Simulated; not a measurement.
**TlCrTe2: which magnetic order is lowest**

Aim: find out whether TlCrTe2 carries moments, and which collinear order costs least.

Main program and level: unnamed code; PBEsol with U = 4.55 eV on Cr d; plane-wave spin-polarised DFT, collinear, default PAW files, self-consistent single point.

**1. The structure**

Symmetry: P-3m1, No. 164, trigonal system. The conventional cell has a = 4.110 Å, b = 4.110 Å, c = 7.949 Å, α = 90.00°, β = 90.00°, γ = 120.00°. Nearest to Cr lie 6 Te at 2.78 Å. Nearest to Tl lie 6 Te at 3.46 Å. Nearest to Te lie 3 Cr at 2.78 Å and 3 Tl at 3.46 Å. Farther neighbours and most contacts between anions are not listed.

**2. Order 1, typed as ferro +**

The first start has every moment pointing the same way.

File input.yaml:

```yaml
crystal:
  lattice:
    - [4.1098329924, 0.0, 0.0]
    - [-2.0549164962, 3.5592197767, 0.0]
    - [0.0, 0.0, 7.94888338]
  atoms:
    - { symbol: Cr, position: [0.0, 0.0, 0.5], spin: 3.0 }
    - { symbol: Tl, position: [0.0, 0.0, 0.0] }
    - { symbol: Te, position: [0.66666667, 0.33333333, 0.68330262] }
    - { symbol: Te, position: [0.33333333, 0.66666667, 0.31669738] }
magnetization:
  spin_polarized: true
kpoints:
  mp_grid: { grid: [6, 6, 4] }
hamiltonian:
  xc: pbesol
  hubbard: { sites: [{ species: Cr, l: d, u_eff: 4.55 }] }
scf:
  occupations: { method: fermi_dirac, width: 0.02 }
checkpoint:
  write: ground.run
  compress: false
  write_wavefunctions: false
  write_every: 100000
```

Command:

```console
> dft run input.yaml --threads 2 --pin off --max-ram 5120MiB --backend cpu --events-out ev --progress --plain --runs-dir out
```

Numbers of over 12 decimals in the logs are rounded to 6 here.

Output:

```text
Cr: projections on atomic orbitals take those of the free atom [Ne] 3s2 3p6 3d5 4s1, of charge +0.00 (hamiltonian.pseudopotentials.projection_atoms); the dataset's partial waves leave at most 7.0e-7 of an orbital's norm unspanned inside its sphere
Tl: projections on atomic orbitals take those of the free atom [Xe 4f14] 5d10 6s2 6p1, of charge +0.00 (hamiltonian.pseudopotentials.projection_atoms); the dataset's partial waves leave at most 3.0e-5 of an orbital's norm unspanned inside its sphere
Te: projections on atomic orbitals take those of the free atom [Kr] 4d10 5s2 5p4, of charge +0.00 (hamiltonian.pseudopotentials.projection_atoms); the dataset's partial waves leave at most 7.8e-6 of an orbital's norm unspanned inside its sphere
Engine: dft, aarch64-unknown-linux-gnu
Pseudopotentials: kind: paw
Pseudopotential: Cr, paw, valence charge 14, recommended cutoff 420 eV (normal), Cr.paw
Pseudopotential: Tl, paw, valence charge 13, recommended cutoff 420 eV (normal), Tl.paw
Pseudopotential: Te, paw, valence charge 16, recommended cutoff 420 eV (normal), Te.paw
Functional definition: PBEsol
  exchange = pbesol_x
  correlation = pbesol_c
Crystal: 4 atoms, lattice volume = 116.275 Å³
Basis set: ecut = 420 eV, 2259 PW (Γ)
Bands: 38, of which v1, the nominal top of the filled ones, is band 30 counted from 1 (29 counted from 0)
Symmetry: 12 space group operations
Space group: P-3m1 (ITA 164), of the structure as read, at distance tolerance 4.9e-5 Å
Magnetic group: BNS 164.85 (UNI 1315), of the structure as read, at distance tolerance 4.9e-5 Å
k-points: 24 of 144
Non-local potential: Cr, projectors of the file, l = 0: 3, l = 1: 2, l = 2: 3, l = 3: 1
Non-local potential: Tl, projectors of the file, l = 0: 2, l = 1: 2, l = 2: 2, l = 3: 1
Non-local potential: Te, projectors of the file, l = 0: 2, l = 1: 2, l = 2: 2, l = 3: 2
PAW form: soft (Blöchl's): semilocal exchange-correlation on the pseudo side does not see the compensation charge
PAW frozen core: Cr, regenerated for the run's functional, and the local potential with it (the file was generated under x = pbe(κ = 0.804, μ = 0.219515), c = pbe(β = 0.066725))
PAW frozen core: Tl, regenerated for the run's functional, and the local potential with it (the file was generated under x = pbe(κ = 0.804, μ = 0.219515), c = pbe(β = 0.066725))
PAW frozen core: Te, regenerated for the run's functional, and the local potential with it (the file was generated under x = pbe(κ = 0.804, μ = 0.219515), c = pbe(β = 0.066725))
PAW one-centre angular grid: Cr, 590 points (default); XC on 64 Gauss nodes
PAW one-centre angular grid: Tl, 590 points (default); XC on 64 Gauss nodes
PAW one-centre angular grid: Te, 590 points (default); XC on 64 Gauss nodes
Initial density: superposition of atomic densities (chi_scale 0.1, normalization cell)
Starting moments: Σ|m| = 3 μB on 1 of 4 sites
Initial wavefunctions: pseudopotential atomic-orbital guess
Functional: x = pbesol(κ = 0.804, μ = 0.123457), c = pbesol(β = 0.046)
SCF iter   1: F=—  HF=-28446.448345 eV  |F-HF|=—  |Δ(HF+E_count)|=         —  Δρ=4.12e-2 (↑4.12e-2 ↓3.11e-2)  dr2=6.44e0  dr2_m=2.47e-1  M=3.014 μB ∫|m|=3.940 μB  β_m=1.00  ethr=3.10e-3  ⟨swp⟩=7.2  Hψ=7580  notcnv=0
preconditioner: auto → Resta (q_TF=auto, 2.437 Å⁻¹)  ε∞=4.5  [insulator: Δε(μ)=0.183 eV  Ē_g=10.185 eV  σ=0.020 eV  W_gap=0.52  n_scr=36 (ndim 8)  ℏωp=19.2 eV  f_vac=0.006  D(μ)=0.38/eV (n_scr^D=0)  ε∞_Penn≈4.5]
spin=Collinear: Resta preconditioning applied to the charge; magnetization (m = ρ↑ − ρ↓) channel mixes plain (no charge-response kernel on spin).
SCF iter   2: F=—  HF=-28446.216957 eV  |F-HF|=—  |Δ(HF+E_count)|=   2.31e-1  Δρ=2.35e-2 (↑2.35e-2 ↓1.89e-2)  dr2=7.68e-1  dr2_m=4.12e-1  M=3.197 μB ∫|m|=4.722 μB  β_m=1.00  ethr=3.10e-3  ⟨swp⟩=3.0  Hψ=4178  notcnv=0  defer=92
preconditioner: auto → Kerker (q_TF=auto, 2.437 Å⁻¹)  [metal: Δε(μ)=0.009 eV  Ē_g=10.035 eV  σ=0.020 eV  W_gap=0.12  n_scr=36 (ndim 8)  ℏωp=19.2 eV  f_vac=0.009  D(μ)=1.89/eV (n_scr^D=4)]
spin=Collinear: Kerker preconditioning applied to the charge; magnetization (m = ρ↑ − ρ↓) channel mixes plain (no charge-response kernel on spin).
SCF iter   3: F=—  HF=-28446.191446 eV  |F-HF|=—  |Δ(HF+E_count)|=   2.55e-2  Δρ=6.50e-3 (↑6.50e-3 ↓5.89e-3)  dr2=5.42e-1  dr2_m=3.70e-3  M=3.182 μB ∫|m|=4.844 μB  β_m=1.00  ethr=1.30e-3  ⟨swp⟩=2.4  Hψ=2305  notcnv=0  defer=87
SCF iter   4: F=—  HF=-28446.241396 eV  |F-HF|=—  |Δ(HF+E_count)|=   4.99e-2  Δρ=7.60e-3 (↑7.60e-3 ↓3.43e-3)  dr2=1.17e-1  dr2_m=5.76e-3  M=3.177 μB ∫|m|=4.817 μB  β_m=0.30  ethr=9.18e-4  ⟨swp⟩=3.0  Hψ=3558  notcnv=0  defer=87
SCF iter   5: F=—  HF=-28446.326750 eV  |F-HF|=—  |Δ(HF+E_count)|=   8.54e-2  Δρ=1.30e-2 (↑1.30e-2 ↓1.93e-3)  dr2=3.52e-1  dr2_m=3.53e-2  M=3.229 μB ∫|m|=5.025 μB  β_m=1.00  ethr=1.98e-4  ⟨swp⟩=3.3  Hψ=4292  notcnv=0  defer=76
SCF iter   6: F=—  HF=-28446.308363 eV  |F-HF|=—  |Δ(HF+E_count)|=   1.84e-2  Δρ=2.14e-3 (↑1.17e-3 ↓2.14e-3)  dr2=1.11e-2  dr2_m=2.52e-3  M=3.181 μB ∫|m|=4.978 μB  β_m=0.30  ethr=1.98e-4  ⟨swp⟩=3.1  Hψ=2775  notcnv=0  defer=76
SCF iter   7: F=—  HF=-28446.336362 eV  |F-HF|=—  |Δ(HF+E_count)|=   2.80e-2  Δρ=3.37e-3 (↑3.37e-3 ↓1.00e-3)  dr2=1.44e-2  dr2_m=4.22e-3  M=3.181 μB ∫|m|=4.950 μB  β_m=0.30  ethr=1.88e-5  ⟨swp⟩=3.0  Hψ=3250  notcnv=0  defer=76
Mixer restart at iter 7: flushing history
spin-set hold released at iteration 7 (site moments contracting): the magnetisation degrees of freedom join the quasi-Newton model from the next iteration; the mixer history was flushed
SCF iter   8: F=—  HF=-28446.349346 eV  |F-HF|=—  |Δ(HF+E_count)|=   1.30e-2  Δρ=1.32e-3 (↑1.32e-3 ↓7.19e-4)  dr2=3.28e-3  dr2_m=7.62e-4  M=3.181 μB ∫|m|=4.974 μB  β_m=0.56  ethr=1.88e-5  ⟨swp⟩=2.0  Hψ=2224  notcnv=0  defer=77
SCF iter   9: F=—  HF=-28446.362527 eV  |F-HF|=—  |Δ(HF+E_count)|=   1.32e-2  Δρ=6.57e-4 (↑6.57e-4 ↓4.17e-4)  dr2=1.69e-3  dr2_m=5.42e-5  M=3.181 μB ∫|m|=4.999 μB  β_m=0.56  ethr=5.56e-6  ⟨swp⟩=2.2  Hψ=3486  notcnv=0  defer=77
SCF iter  10: F=—  HF=-28446.363073 eV  |F-HF|=—  |Δ(HF+E_count)|=   5.46e-4  Δρ=6.65e-4 (↑6.65e-4 ↓2.25e-4)  dr2=3.05e-4  dr2_m=1.93e-4  M=3.182 μB ∫|m|=5.023 μB  β_m=0.78  ethr=2.86e-6  ⟨swp⟩=2.0  Hψ=2186  notcnv=0  defer=77
SCF iter  11: F=—  HF=-28446.363200 eV  |F-HF|=—  |Δ(HF+E_count)|=   1.28e-4  Δρ=2.40e-4 (↑2.40e-4 ↓6.58e-5)  dr2=6.63e-5  dr2_m=2.10e-5  M=3.182 μB ∫|m|=5.030 μB  β_m=0.85  ethr=5.17e-7  ⟨swp⟩=2.0  Hψ=2287  notcnv=0  defer=77
SCF iter  12: F=—  HF=-28446.363210 eV  |F-HF|=—  |Δ(HF+E_count)|=   9.39e-6  Δρ=2.42e-5 (↑1.72e-5 ↓2.42e-5)  dr2=4.26e-6  dr2_m=1.03e-7  M=3.182 μB ∫|m|=5.033 μB  β_m=0.92  ethr=1.12e-7  ⟨swp⟩=2.0  Hψ=3147  notcnv=0  defer=77
SCF iter  13: F=—  HF=-28446.363210 eV  |F-HF|=—  |Δ(HF+E_count)|=   6.23e-7  Δρ=8.04e-6 (↑8.04e-6 ↓7.35e-6)  dr2=1.14e-6  dr2_m=6.03e-9  M=3.182 μB ∫|m|=5.033 μB  β_m=0.96  ethr=7.21e-9  ⟨swp⟩=2.2  Hψ=2117  notcnv=0  defer=77
SCF iter  14: F=—  HF=-28446.363210 eV  |F-HF|=—  |Δ(HF+E_count)|=   5.27e-8  Δρ=9.17e-6 (↑9.17e-6 ↓4.34e-6)  dr2=4.93e-7  dr2_m=1.01e-8  M=3.182 μB ∫|m|=5.034 μB  β_m=0.98  ethr=1.93e-9  ⟨swp⟩=2.5  Hψ=2483  notcnv=0  defer=77
SCF iter  15: F=-28446.363210 eV  HF=-28446.363210 eV  |F-HF|=1.09e-8  |Δ(HF+E_count)|=   5.50e-8  Δρ=1.40e-6 (↑1.40e-6 ↓6.92e-7)  dr2=1.01e-8  dr2_m=3.39e-10  M=3.182 μB ∫|m|=5.033 μB  ethr=1.69e-10  ⟨swp⟩=1.9  Hψ=4076  notcnv=0
SCF 1 converged in 15 iterations: F = -28446.363210 eV  dr2 = 1.01e-8
  greatest PAW one-centre occupation: 1.000 electrons in one spin orbital (limit 2), on the Cr atom at site 0 (counted from 0), in its partial waves of l = 0
SCF converged after 15 iterations
Magnetization: 3.1818 μB (31.0909 up, 27.9091 down)
Absolute magnetization: 5.0373 μB (∫|ρ↑−ρ↓|, with the PAW one-centre terms)
Spin contamination: 0.7422 ħ² per cell (⟨S²⟩ above its minimum at these occupations)
Per-site moments (μB) at R_I (Å): [(3.741392, 1.148591), (-0.039661, 1.427005), (-0.272991, 1.148591), (-0.272991, 1.148591)]
Free energy (F): -28446.363210 eV
Harris-Foulkes:  -28446.363210 eV  (|F-HF|=1.09e-8)
Internal energy: -28446.360672 eV  (E = F + TS)
E sigma→0 (E₀):  -28446.361941 eV
Entropy (-TS):   -0.002538 eV (-0.634 meV/atom)
Fermi energy:    9.053297 eV
--- Per-component energies (eV) ---
  E_band       = -790.778819
  E_kinetic    = 1036.448689
  E_local      = -5874.133638  (includes V_loc(G=0)·N_el)
  E_nonlocal   = -208.817013
  E_hartree    = 3034.101361
  E_xc         = -612.514417
  E_vxc        = -525.721118  (∫ρ·V_xc dr)
  E_hubbard    = 1.688845  (on-site DFT+U / exact-exchange correction)
  E_vhub       = -7.678799  (the Hubbard potential's part of the band-sum identity)
  E_paw        = -20358.559897  (= ΣΔE_a)
  E_vpaw       = -1279.073315  (= ΣTr[D̂ρ^β])
  E_aug_tail   = 0.000024  (compensation charges beyond the density's cutoff)
  E_ewald      = -5465.522521
  E_core_change = 0.947895  (= ΣΔE_core)
  E_smearing   = -0.002538  (= −TS)
  E_closure    = -0.000000  (closes the sum)
  Σ components = -28446.363210   (vs F -28446.363210, Δ=0.00e0)
Occupation matrices written to <dir>
```

Wall time 9.8 s (2 threads of Arm Neoverse V1, shared host); peak memory 0.56 GiB.

Site moment by atom:

```
atom  site moment (μB)
 Cr1              3.74
 Tl2             -0.04
 Te3             -0.27
 Te4             -0.27
```

The run ends ferromagnetic, with moments up to 3.74 μB.

**3. Run 2 (antiferro q=(0,1/2,0) +−)**

Wavevectors q are in fractions of the reciprocal vectors of the first cell as typed.

Opposed moments come next; the k mesh has the same density, so that energies compare.

To compare like with like, the orbital state of the lowest run so far is carried over.

This order needs a doubled cell of 8 atoms.

File input.yaml:

```yaml
crystal:
  lattice:
    - [4.1098329924, 0.0, 0.0]
    - [-4.1098329924, 7.1184395534, 0.0]
    - [0.0, 0.0, 7.94888338]
  atoms:
    - { symbol: Cr, position: [0.0, 0.0, 0.5], spin: 3.0 }
    - { symbol: Cr, position: [0.0, 0.5, 0.5], spin: -3.0 }
    - { symbol: Tl, position: [0.0, 0.0, 0.0] }
    - { symbol: Tl, position: [0.0, 0.5, 0.0] }
    - { symbol: Te, position: [0.66666667, 0.166666665, 0.68330262] }
    - { symbol: Te, position: [0.66666667, 0.666666665, 0.68330262] }
    - { symbol: Te, position: [0.33333333, 0.333333335, 0.31669738] }
    - { symbol: Te, position: [0.33333333, 0.833333335, 0.31669738] }
magnetization:
  spin_polarized: true
kpoints:
  mp_grid: { grid: [6, 3, 4] }
hamiltonian:
  xc: pbesol
  hubbard:
    occupation_matrices:
      a0_more:
        matrix:
          - [0.9849, 0.0, 0.0, 0.0, 0.0]
          - [0.0, 0.8381, 0.0, 0.0, 0.1099]
          - [0.0, 0.0, 0.8381, 0.1099, 0.0]
          - [0.0, 0.0, 0.1099, 0.9082, 0.0]
          - [0.0, 0.1099, 0.0, 0.0, 0.9082]
      a0_less:
        matrix:
          - [0.0293, 0.0, 0.0, 0.0, 0.0]
          - [0.0, 0.1024, 0.0, 0.0, -0.0546]
          - [0.0, 0.0, 0.1024, -0.0546, 0.0]
          - [0.0, 0.0, -0.0546, 0.0742, 0.0]
          - [0.0, -0.0546, 0.0, 0.0, 0.0742]
    sites:
      - { site: 0, l: d, u_eff: 4.55, starting_ns: [{ spin: up, occupation_matrix: a0_more }, { spin: down, occupation_matrix: a0_less }] }
      - { site: 1, l: d, u_eff: 4.55, starting_ns: [{ spin: up, occupation_matrix: a0_less }, { spin: down, occupation_matrix: a0_more }] }
scf:
  occupations: { method: fermi_dirac, width: 0.02 }
  lower_state_search: "off"
checkpoint:
  write: ground.run
  compress: false
  write_wavefunctions: false
  write_every: 100000
```

Output:

```text
[...]
Crystal: 8 atoms, lattice volume = 232.549 Å³
Basis set: ecut = 420 eV, 4537 PW (Γ)
Bands: 75, of which v1, the nominal top of the filled ones, is band 59 counted from 1 (58 counted from 0)
Symmetry: 4 space group operations
[...]
k-points: 28 of 72
[...]
Starting moments: Σ|m| = 6 μB on 2 of 8 sites
Starting magnetic order: antiferromagnet; a translation exchanges its spin sublattices: spin-degenerate at every k-point
[...]
SCF iter   1: F=—  HF=-56893.753140 eV  |F-HF|=—  |Δ(HF+E_count)|=         —  Δρ=3.70e-2 (↑3.70e-2 ↓3.70e-2)  dr2=1.34e1  dr2_m=4.96e-1  M=0.000 μB ∫|m|=7.576 μB  β_m=1.00  ethr=3.10e-3  ⟨swp⟩=6.1  Hψ=7910  notcnv=0  defer=33
[...]
SCF iter  15: F=-56892.574532 eV  HF=-56892.574532 eV  |F-HF|=3.71e-8  |Δ(HF+E_count)|=   1.27e-7  Δρ=1.56e-6 (↑1.56e-6 ↓1.56e-6)  dr2=3.83e-8  dr2_m=1.23e-9  M=0.000 μB ∫|m|=9.281 μB  ethr=8.47e-11  ⟨swp⟩=2.0  Hψ=4790  notcnv=0
SCF 1 converged in 15 iterations: F = -56892.574532 eV  dr2 = 3.83e-8
[...]
SCF converged after 15 iterations
Magnetization: 0.0000 μB (59.0000 up, 59.0000 down)
Absolute magnetization: 9.3024 μB (∫|ρ↑−ρ↓|, with the PAW one-centre terms)
[...]
Per-site moments (μB) at R_I (Å): [(3.717068, 1.148591), (-3.717068, 1.148591), (0.020611, 1.427005), (-0.020611, 1.427005), (-0.086144, 1.148591), (0.086144, 1.148591), (0.086144, 1.148591), (-0.086144, 1.148591)]
Free energy (F): -56892.574532 eV
[...]
Internal energy: -56892.568091 eV  (E = F + TS)
E sigma→0 (E₀):  -56892.571311 eV
Entropy (-TS):   -0.006440 eV (-0.805 meV/atom)
Fermi energy:    9.042489 eV
[...]
--- Specified on-site occupations, and those of the state reported ---
  electrons in the specified blocks: 9.7200 specified, 9.6969 found
  site 0 (l=d) ↑: largest change of an orbital's occupation 0.0167; electrons 4.4775 specified, 4.4652 found; spectral distance 0.0172
  site 1 (l=d) ↓: largest change of an orbital's occupation 0.0167; electrons 4.4775 specified, 4.4652 found; spectral distance 0.0172
[...]
Occupation matrices written to <dir>
```

Elapsed: 21 s, on 2 threads; peak memory 1.1 GiB.

Site moment by atom:

```
atom  site moment (μB)
 Cr1              3.72
 Cr2             -3.72
 Tl3              0.02
 Tl4             -0.02
 Te5             -0.09
 Te6              0.09
 Te7              0.09
 Te8             -0.09
```

The program warns that the typed orbital occupations were not kept in this run.

The run ends antiferromagnetic, with moments up to 3.72 μB, 19.0 meV an atom above the first run in free energy.

**4. Energies of the orders**

Lowest of the starts tried; no proof of the ground state. Ranking, by row:

```
             typed order        final state  order kept  energy over the lowest (meV an atom)  energy (meV a magnetic atom)  largest moment (μB)  net moment (μB a cell)  atoms
                 ferro +      ferromagnetic         yes                                     0                             0                3.741                   3.182      4
antiferro q=(0,1/2,0) +-  antiferromagnetic         yes                                 18.99                         75.94                3.717                       0      8
```

**5. Outcome**

| Quantity | Value |
| --- | --- |
| lowest state found | ferromagnetic (typed ferro +) |
| largest site moment in that state | 3.74 μB |
| net moment a cell in that state | 3.18 μB |
| next state | antiferromagnetic, 75.9 meV a magnetic atom higher |

**Reading.** Of the runs that finished, the ferromagnetic state from the start «ferro +» lies lowest, with moments up to 3.74 μB, 76 meV a magnetic atom below the next, an antiferromagnetic state. The moments on Cr change by no more than 1 % between the orders, so they keep their size. A coupling run on the lowest state with moments reads a negative rotation (-24 meV a cell at q = (0.00, 0.00, -0.50) of its cell, a point of a coarse mesh), so another order, collinear or not, may lie lower; for orders in the ranking the self-consistent energies outweigh this reading. Some runs did not keep the orbital occupations they were started from; how far that moves their energies was not tested.

Caveats: Only free energies at a smearing of 0.02 eV are compared; with states at the Fermi level the differences shift at zero width. Only 2 distinct collinear end states were compared; further patterns, canted and longer-period orders are not in the ranking. The cell is a computed entry of a database, at its computed volume; whether it is the phase that this substance takes at low temperature was not checked, so the results belong to this structure alone. This state has no gap, for one spin at least. Whether the real crystal is a metal was not checked: correlation or a distortion that this level or cell lacks can open a gap in such compounds, and a U can create order in a metal.

[Logs and program files are shortened in this print: banners, set-up blocks, solver, clock and traceback lines can be left out without a mark of their own.]

[Logs are printed without paths, hosts, clocks, repeated set-up lines and the standing remarks that a program may print on its own settings, such as how far it seeks lower states.]

[Hosts, paths, dates, database ids (printed as entryN), source tags and the programs' standing remarks are cut or masked in the printed files.]

[Where a cell is said to come from a database of computed structures, the database is the Materials Project.]
